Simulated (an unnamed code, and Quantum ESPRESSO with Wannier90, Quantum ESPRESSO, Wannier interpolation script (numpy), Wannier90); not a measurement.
**W: Hall conductivities by two programs**

The same cell of W goes through two programs. Which numbers are robust?

Method: PBE, plane waves, spinors with spin–orbit coupling; Wannier interpolation, in the unnamed code, and Quantum ESPRESSO with Wannier90.

### Step 1. The structure

It takes space group Im-3m (No. 229, cubic). Conventional cell: a = 3.165 Å, b = 3.165 Å, c = 3.165 Å, α = 90.00°, β = 90.00°, γ = 90.00°. Nearest to W lie 8 W at 2.74 Å.

Structure file:

```cif
data_structure
_symmetry_space_group_name_H-M 'Im-3m'
_symmetry_Int_Tables_number 229
_cell_length_a 3.1647
_cell_length_b 3.1647
_cell_length_c 3.1647
_cell_angle_alpha 90.000
_cell_angle_beta 90.000
_cell_angle_gamma 90.000
_cell_volume 31.70
loop_
_atom_site_label
_atom_site_type_symbol
_atom_site_symmetry_multiplicity
_atom_site_Wyckoff_symbol
_atom_site_fract_x
_atom_site_fract_y
_atom_site_fract_z
_atom_site_occupancy
W1 W 2 a 0.00000 0.00000 0.00000 1
```

The cell is taken from the Crystallography Open Database. 

### Step 2. Self-consistent run, the unnamed code

Without spin–orbit coupling the spin Hall conductivity of a non-magnetic crystal vanishes, so the run uses two-component states. It also sets the energy scale for the windows of the Wannier step. A path through the zone is solved too, as a test for the model.

File input.yaml:

```yaml
crystal:
  lattice:
    - [-1.582345, 1.582345, 1.582345]
    - [1.582345, -1.582345, 1.582345]
    - [1.582345, 1.582345, -1.582345]
  atoms:
    - { symbol: W, position: [0.0, 0.0, 0.0] }
kpoints:
  mp_grid: { grid: [9, 9, 9] }
  band_path:
    path:
      - [0.0, 0.0, 0.0]
      - [0.5, -0.5, 0.5]
      - [0.0, 0.0, 0.5]
      - [0.0, 0.0, 0.0]
      - [0.25, 0.25, 0.25]
      - [0.5, -0.5, 0.5]
    npoints: 15
scf:
  occupations: { method: fermi_dirac, width: 0.05 }
  n_extra_bands: 14
  max_iter: 120
hamiltonian:
  xc: pbe
magnetization:
  noncollinear: true
  spin_orbit: true
output:
  write_bands: true
  eigenvalues: true
checkpoint:
  write: ck
```

Command:

```bash
$ dft run input.yaml --threads 2 --pin off --max-ram 6144MiB --backend cpu --events-out ev --progress --plain --runs-dir out
```

Numbers of over 12 decimals in the logs are rounded to 6 here.

Output:

```text
scf.n_extra_bands = 14 over 14 filled bands (N_el = 14.0): the run solves 28 bands
Engine: dft, aarch64-unknown-linux-gnu
Pseudopotentials: kind: paw_fr
Pseudopotential: W, paw_fr, valence charge 14, recommended cutoff 420 eV (normal), W.paw#standard-fr
Functional definition: PBE
  parameter kappa = 0.804
  parameter beta = 0.066725
  exchange = pbe_x(kappa = kappa, mu = beta*pi^2/3)
[...]
k-point 0: bands = [... 10 lower, 21.2179, 21.2179, 21.2179, 21.2179, 21.7296, 21.7296, 24.9638, 24.9638, ... 10 higher]
  k-point 1: bands = [... 10 lower, 20.9804, 20.9804, 21.2407, 21.2407, 22.0641, 22.0641, 24.4920, 24.4920, ... 10 higher]
  k-point 2: bands = [... 10 lower, 20.2679, 20.2679, 20.8093, 20.8093, 23.6323, 23.6323, 24.2281, 24.2281, ... 10 higher]
  k-point 34: bands = [... 10 lower, 17.0311, 17.0311, 26.2073, 26.2073, 26.8587, 26.8587, 27.6665, 27.6665, ... 10 higher]
[key lines of the parts left out:]
SCF converged after 7 iterations
Magnetization: |M| = 0.0000 μB,  M = (+0.0000, +0.0000, +0.0000) μB
Free energy (F): -10409.493450 eV
Fermi energy:    22.736658 eV
```

Run time: 2.9 s. Hardware: 2 threads of Arm Neoverse V2, shared host; peak memory 0.3 GiB.

Read from the output:

```
Fermi energy : 22.74 eV
```

The run, held to time reversal, converged; its Fermi energy lies at 22.74 eV on this program's zero.

### Step 3. Overlaps and projections

The dense sums are done on a tight-binding model made from this coarse mesh. The frozen window covers the Fermi energy, where the model has to be best; the outer window reaches high to give the trial orbitals states to project on.

Trial orbitals: W 6s, W 6p and W 5d (18 spinor functions). The windows are counted from the Fermi energy of the run before: outer to 39.4 eV above it, frozen to 3.0 eV.

input.yaml, the sections that differ from step 2:

```yaml
kpoints:
  mp_grid: { grid: [9, 9, 9] }
checkpoint:
  read: ck
output:
  wannier:
    kmesh: [6, 6, 6]
    projections:
      - { species: W, l: s, shell: 6 }
      - { species: W, l: p, shell: 6 }
      - { species: W, l: d, shell: 5 }
    seedname: w
    disentanglement: { window: [12.87, 62.17], frozen_window: [12.87, 25.74] }
# crystal, scf, hamiltonian, magnetization: as in step 2
```

Output:

```text
W: the file doesn't list 6p, so it is added from the neutral free atom; the dataset's partial waves leave at most 4.2e-4 of an orbital's norm unspanned inside its sphere
[...]
Crystal: 1 atoms, lattice volume = 15.848 Å³
Basis set: ecut = 420 eV, 321 PW (Γ)
Bands: 28, of which v1, the nominal top of the filled ones, is band 14 counted from 1 (13 counted from 0)
[...]
k-point 0: bands = [... 10 lower, 21.2179, 21.2179, 21.2179, 21.2179, 21.7296, 21.7296, 24.9638, 24.9638, ... 10 higher]
  k-point 1: bands = [... 10 lower, 20.9804, 20.9804, 21.2407, 21.2407, 22.0641, 22.0641, 24.4920, 24.4920, ... 10 higher]
  k-point 2: bands = [... 10 lower, 20.2679, 20.2679, 20.8093, 20.8093, 23.6322, 23.6322, 24.2281, 24.2281, ... 10 higher]
  k-point 34: bands = [... 10 lower, 17.0311, 17.0311, 26.2073, 26.2073, 26.8587, 26.8587, 27.6665, 27.6665, ... 10 higher]
[key lines of the parts left out:]
SCF converged after 2 iterations
Magnetization: |M| = 0.0000 μB,  M = (+0.0000, +0.0000, +0.0000) μB
Free energy (F): -10409.493450 eV
Fermi energy:    22.736656 eV
```

Wall time 8.7 s (2 threads); peak memory 0.65 GiB; 15 s of CPU time.

The run wrote the overlaps, projections and energies for the next step.

### Step 4. Berry-phase sums

The spin Berry curvature peaks sharply where spin–orbit coupling splits states near the Fermi energy, so the sum is repeated on finer meshes, and a temperature smooths the occupation step.

A script picks the subspace from the projections, lowers the spread by a short descent, and takes spin and orbital operators from the orthonormalised projections. Pairs of states closer than 0.02 eV are damped in the spin and orbital sums (the key broadening serves the optics alone). Meshes are rounded to multiples of the Wannier mesh, and the results are averaged over the point group, which imposes its zeros and equalities. The tops of the windows are set anew from the energies on the Wannier mesh. The key l_leaves_out drops the listed p shells from the orbital operator. 

File berry.in:

```
seed = w
model = projections
fermi_energy = 22.73666
temperature = 100
threads = 2
electrons = 6
meshes = 42 42 42  96 96 96  138 138 138
reduce_mesh = true
outer_window = 12.87 60.01
frozen_window = 12.87 25.74
subspace_iterations = 15
spread_steps = 150
start = atomic
l_leaves_out = 2  # p shells of the metals
broadening = 0.1
bands_file = bands.tsv
path = 0 0 0  0.5 -0.5 0.5  0 -0 0.5  0 0 0  0.25 0.25 0.25  0.5 -0.5 0.5
check_window = 1.5
```

Command:

```bash
$ python berry.py berry.in
```

Output:

```text
Wannier interpolation of Berry-phase quantities

 bands 44, functions 18, k-points 216 (6 6 6), neighbours 12
 states in the outer window: 28 to 34; frozen: 4 to 12
 subspace: Omega_I = 17.3750 A^2 after 15 iterations; least singular value of the projections 4.83e-02; spread descent 28 steps; share on the trial orbitals 0.9904
 total spread 28.4125 A^2
   n      centre (A)                     spread (A^2)
   1    0.0000    0.0000    0.0000     1.8787
   2    0.0000    0.0000    0.0000     1.8787
   3    0.0000    0.0000    0.0000     2.3433
   4    0.0000    0.0000    0.0000     2.3433
   5    0.0000    0.0000    0.0000     2.3437
   6    0.0000    0.0000    0.0000     2.3437
[...]
sums are averaged over 96 operations of the point group (48 with time reversal)
 Fermi level of the model for 6 electrons at 100 K: 22.6579 eV (-79 meV from the typed one)

 bands on the path within 1.5 eV of the Fermi level: miss against the run's own, r.m.s. 11.7 meV, largest 46 meV (308 levels)
 model ready after 9 s

 anomalous Hall conductivity at the Fermi level (S/cm)
   mesh            T = 0: yz          zx          xy    |  T: yz          zx          xy       seconds   points summed
   42   42   42          0.0         0.0         0.0  |         0.0         0.0         0.0      17.5     74088
   96   96   96          0.0         0.0         0.0  |         0.0         0.0         0.0       7.5     31320
  138  138  138          0.0         0.0         0.0  |         0.0         0.0         0.0      18.5     78624
 mesh 42 42 42: spin Hall z:xy x:yz y:zx    -813.3    -813.3    -813.3; orbital    4465.6    4465.6    4465.6; Nernst   0.000   0.000   0.000
 mesh 96 96 96: spin Hall z:xy x:yz y:zx    -817.0    -817.0    -817.0; orbital    4462.5    4462.5    4462.5; Nernst   0.000   0.000   0.000
 mesh 138 138 138: spin Hall z:xy x:yz y:zx    -815.4    -815.4    -815.4; orbital    4463.0    4463.0    4463.0; Nernst   0.000   0.000   0.000
 largest part removed by the averaging on the shifted mesh 42 42 42 (noise of model and mesh): ahc 0, shc 2, ohc 20

 at the Fermi level, T = 100 K: states below 6.000, density of states 0.368 /eV a cell
[...]
plasma energies xx yy zz (eV):    6.892    6.892    6.892
[...]
spin Hall conductivity ((hbar/e) S/cm); rows current, columns field
   x         0.0        0.0        0.0
             0.0        0.0     -815.4
             0.0      815.4        0.0
   y         0.0        0.0      815.4
             0.0        0.0        0.0
          -815.4        0.0        0.0
   z         0.0     -815.4        0.0
           815.4        0.0        0.0
             0.0        0.0        0.0
 orbital (atom-centred) Hall conductivity ((hbar/e) S/cm); rows current, columns field
   x         0.0        0.0        0.0
             0.0        0.0     4463.0
             0.0    -4463.0        0.0
   y         0.0        0.0    -4463.0
             0.0        0.0        0.0
          4463.0        0.0        0.0
   z         0.0     4463.0        0.0
         -4463.0        0.0        0.0
             0.0        0.0        0.0
[...]
done after 53 s
```

Run time: 53 s. Hardware: 2 threads; peak memory 0.42 GiB.

Counting electrons on the dense mesh moves the Fermi energy by -79 meV from the typed one; the mesh and smearing of the self-consistent run and the miss of the model all enter. All sums of the script use the moved value.

The model follows the run's bands within 1.5 eV of the Fermi energy to 12 meV r.m.s. and 46 meV at worst, inside the 50 and 400 meV that were set as limits.

On the meshes from coarse to fine the spin Hall component z:xy at 100 K reads -813, -817 and -815 (hbar/e) S/cm. The last step changes it by under 1 %, so at the Fermi energy the sum has settled for this model.

T = 100 K, mesh [138, 138, 138]. The spin Hall conductivity, z:xy = x:yz = y:zx by shift of the Fermi energy, zero at the neutral filling:

shift of the Fermi energy (eV), spin Hall conductivity, z:xy = x:yz = y:zx ((hbar/e) S/cm) and a bar from the least value:
```
    -1.50       -574 ####################
    -1.35       -765 ############
    -1.20       -905 #######
    -1.05      -1004 ###
    -0.95      -1063 #
    -0.80      -1098 
    -0.65      -1048 ##
    -0.50       -997 ####
    -0.35       -944 ######
    -0.20       -888 ########
    -0.05       -834 ##########
     0.00       -815 ###########
     0.05       -798 ###########
     0.20       -744 #############
     0.35       -657 ################
     0.50       -570 ####################
     0.65       -500 ######################
     0.80       -444 ########################
     0.95       -402 ##########################
     1.05       -376 ###########################
     1.20       -347 ############################
     1.35       -321 #############################
     1.50       -292 ##############################
```

### Step 5. Self-consistent run, Quantum ESPRESSO

The second program starts from the same cell.

File scf.in:

```
&control
  calculation = 'scf', prefix = 'w', outdir = './tmp', pseudo_dir = './pseudo'
/
&system
  ibrav = 0, nat = 1, ntyp = 1
  ecutwfc = 63
  occupations = 'smearing', smearing = 'fd', degauss = 0.003675
  nbnd = 29
  noncolin = .true., lspinorb = .true.
/
&electrons
  conv_thr = 1e-09, mixing_beta = 0.4, mixing_mode = 'plain', electron_maxstep = 100
/
CELL_PARAMETERS angstrom
 -1.58234500 1.58234500 1.58234500
 1.58234500 -1.58234500 1.58234500
 1.58234500 1.58234500 -1.58234500
ATOMIC_SPECIES
 W 1.0 W.upf
ATOMIC_POSITIONS crystal
 W 0.00000000 0.00000000 0.00000000
K_POINTS automatic
 9 9 9 0 0 0
```

Command:

```bash
$ OMP_NUM_THREADS=1 mpirun -n 2 pw.x -nk 2 -in scf.in > scf.out
```

Output:

```text
[excerpt: banner, timings and solver notes left out]
Program PWSCF v.7.5 starts
     bravais-lattice index     =            0
     lattice parameter (alat)  =       5.1792  a.u.
     unit-cell volume          =     106.9449 (a.u.)^3
     number of atoms/cell      =            1
     number of atomic types    =            1
     number of electrons       =        14.00
     number of Kohn-Sham states=           29
[...]
Called by electrons:
     Called by c_bands:
     Called by *egterg:
     Called by h_psi:
     General routines
     Parallel routines
=------------------------------------------------------------------------------=
   JOB DONE.
=------------------------------------------------------------------------------=
=------------------------------------------------------------------------------=
   JOB DONE.
=------------------------------------------------------------------------------=
[key lines of the parts left out:]
!    total energy              =    -152.00260004 Ry
the Fermi energy is    22.6628 ev
convergence has been achieved in   9 iterations
```

Read from the output:

```
Fermi energy : 22.66 eV
```

The run, held to time reversal, converged; its Fermi energy lies at 22.66 eV on this program's zero.

### Step 6. States on the Wannier mesh

This interface needs every point of a uniform mesh, without symmetry, and many empty states for the outer window.

File nscf.in:

```
&control
  calculation = 'nscf', prefix = 'w', outdir = './tmp', pseudo_dir = './pseudo', verbosity = 'low'
/
&system
  ibrav = 0, nat = 1, ntyp = 1
  ecutwfc = 63
  occupations = 'smearing', smearing = 'fd', degauss = 0.003675
  nbnd = 46
  noncolin = .true., lspinorb = .true.
  nosym = .true., noinv = .true.
/
&electrons
  conv_thr = 1e-09, mixing_beta = 0.4, mixing_mode = 'plain', electron_maxstep = 100, diago_full_acc = .true.
/
CELL_PARAMETERS angstrom
 -1.58234500 1.58234500 1.58234500
 1.58234500 -1.58234500 1.58234500
 1.58234500 1.58234500 -1.58234500
ATOMIC_SPECIES
 W 1.0 W.upf
ATOMIC_POSITIONS crystal
 W 0.00000000 0.00000000 0.00000000
K_POINTS crystal
216
 0.0000000000 0.0000000000 0.0000000000 0.00462963
 0.0000000000 0.0000000000 0.1666666667 0.00462963
 0.0000000000 0.0000000000 0.3333333333 0.00462963
 ... (the rest of the uniform mesh)
```

Command:

```bash
$ OMP_NUM_THREADS=1 mpirun -n 2 pw.x -nk 2 -in nscf.in > nscf.out
```

Output:

```text
[excerpt: banner, timings and solver notes left out]
[banner, memory and clock lines left out]
     bravais-lattice index     =            0
     lattice parameter (alat)  =       5.1792  a.u.
     unit-cell volume          =     106.9449 (a.u.)^3
     number of atoms/cell      =            1
     number of atomic types    =            1
     number of electrons       =        14.00
     number of Kohn-Sham states=           46
     kinetic-energy cutoff     =      63.0000  Ry
     charge density cutoff     =     252.0000  Ry
[...]
Dense  grid:     7155 G-vectors     FFT dimensions: (  27,  27,  27)
     The potential is recalculated from file :
     ./tmp/w.save/charge-density
     Starting wfcs are   20 randomized atomic wfcs +   26 random wfcs
     Band Structure Calculation
     End of band structure calculation
     Number of k-points >= 100: set verbosity='high' to print the bands.
     the Fermi energy is    22.7843 ev
     (compare with:    22.6628 eV, computed in scf)
     XML data file, pseudopotentials, collected wavefunctions
```

### Step 7. Overlaps, projections and spin matrices

Overlaps between neighbouring points give spreads and the position operator; the spin matrices serve the spin current.

File pw2wan.in:

```
&inputpp
  outdir = './tmp', prefix = 'w', seedname = 'w'
  write_mmn = .true., write_amn = .true., write_spn = .true., spn_formatted = .true.
/
```

Command:

```bash
$ OMP_NUM_THREADS=1 mpirun -n 2 pw2wannier90.x -in pw2wan.in > pw2wannier90.out
```

Output:

```text
[excerpt: banner, timings and solver notes left out]
[banner, memory and clock lines left out]
     Reading nscf_save data
     ./tmp/w.save/
     IMPORTANT: XC functional enforced from input :
     Exchange-correlation= PBE
                           (   1   4   3   4   0   0   0)
     Any further DFT definition will be discarded
     Please, verify this is what you really want
     Reading collected, re-writing distributed wavefunctions
      Spin CASE ( non-collinear )
  Wannier mode is: standalone
  -----------------
  *** Reading nnkp
  -----------------
[...]
0.000000    0.000000    0.000000  1  1  1    1.000000
[... cut ...]
  *** Compute  A projections
  Number of local k points =      216
  AMN calculated
  ---------------
  *** Compute  M
  ---------------
  Number of local k points =      216
  MMN calculated
  ------------------
  *** Compute  Spin
  ------------------
  Number of local k points =      216
  SPIN calculated
  *** Orbital terms are not computed
  *** SHC terms are not computed
  ----------------
  *** Write bands
  ----------------
  *** Plot info is not printed
  *** Parity info is not printed
  ------------
  *** Stop pp
  ------------
     Internal routines:
     Internal routines:
```

### Step 8. Wannier90

The subspace is chosen for smoothness across the zone with the frozen states kept; with no localisation steps the functions are the projections of the trial orbitals on that subspace.

File w.win:

```
num_wann = 18
num_bands = 38
exclude_bands = 1-8
dis_win_max = 64.8
dis_froz_max = 25.66
dis_num_iter = 40
dis_conv_tol = 1e-7
dis_mix_ratio = 0.8
num_iter = 0
conv_tol = 1e-6
conv_window = 4
num_print_cycles = 50
guiding_centres = true
spinors = true
spn_formatted = true
write_u_matrices = true
begin projections
f=0.000000,0.000000,0.000000:s;p;d
end projections
begin unit_cell_cart
ang
 -1.58234500 1.58234500 1.58234500
 1.58234500 -1.58234500 1.58234500
 1.58234500 1.58234500 -1.58234500
end unit_cell_cart
begin atoms_frac
W 0.00000000 0.00000000 0.00000000
end atoms_frac
mp_grid = 6 6 6
begin kpoints
 0.0000000000 0.0000000000 0.0000000000
 0.0000000000 0.0000000000 0.1666666667
 0.0000000000 0.0000000000 0.3333333333
 ... (the rest of the uniform mesh)
end kpoints
```

Command:

```bash
$ OMP_NUM_THREADS=1 mpirun -n 2 wannier90.x w > wannier90.out
```

Output:

```text
[excerpt: banners, tables of k-points and intermediate centres left out]
                                    SYSTEM
                                    ------
                              Lattice Vectors (Ang)
                    a_1    -1.582345   1.582345   1.582345
                    a_2     1.582345  -1.582345   1.582345
                    a_3     1.582345   1.582345  -1.582345
                   Unit Cell Volume:      15.84760  (Ang^3)
                        Reciprocal-Space Vectors (Ang^-1)
                    b_1     0.000000   1.985403   1.985403
[...]
 All done: wannier90 exiting
```

Wannier90's subspace iteration was stopped at its cap, which is common practice; the check of the interpolation is the first test of the model.

Read from the output:

```yaml
gauge_invariant_spread: 16.69 Å²
diagonal_spread: 0.002886 Å²
off_diagonal_spread: 11.84 Å²
total_spread: 28.54 Å²
```

Interpolated by postw90 (geninterp) along a path through the zone, the model misses the run's bands near the Fermi energy by 16 meV r.m.s. (61 meV at most).

[end of part 1 of 2]

[Logs and program files are shortened in this print: banners, set-up blocks, solver, clock and traceback lines can be left out without a mark of their own.]

[Logs are printed without paths, hosts, clocks, repeated set-up lines and the standing remarks that a program may print on its own settings, such as how far it seeks lower states.]

[Hosts, paths, dates, database ids (printed as entryN), source tags and the programs' standing remarks are cut or masked in the printed files.]

[Where a cell is said to come from a database of computed structures, the database is the Materials Project.]

[Lattice constants of own cells that a recipe calls measured were typed without a cited source.]
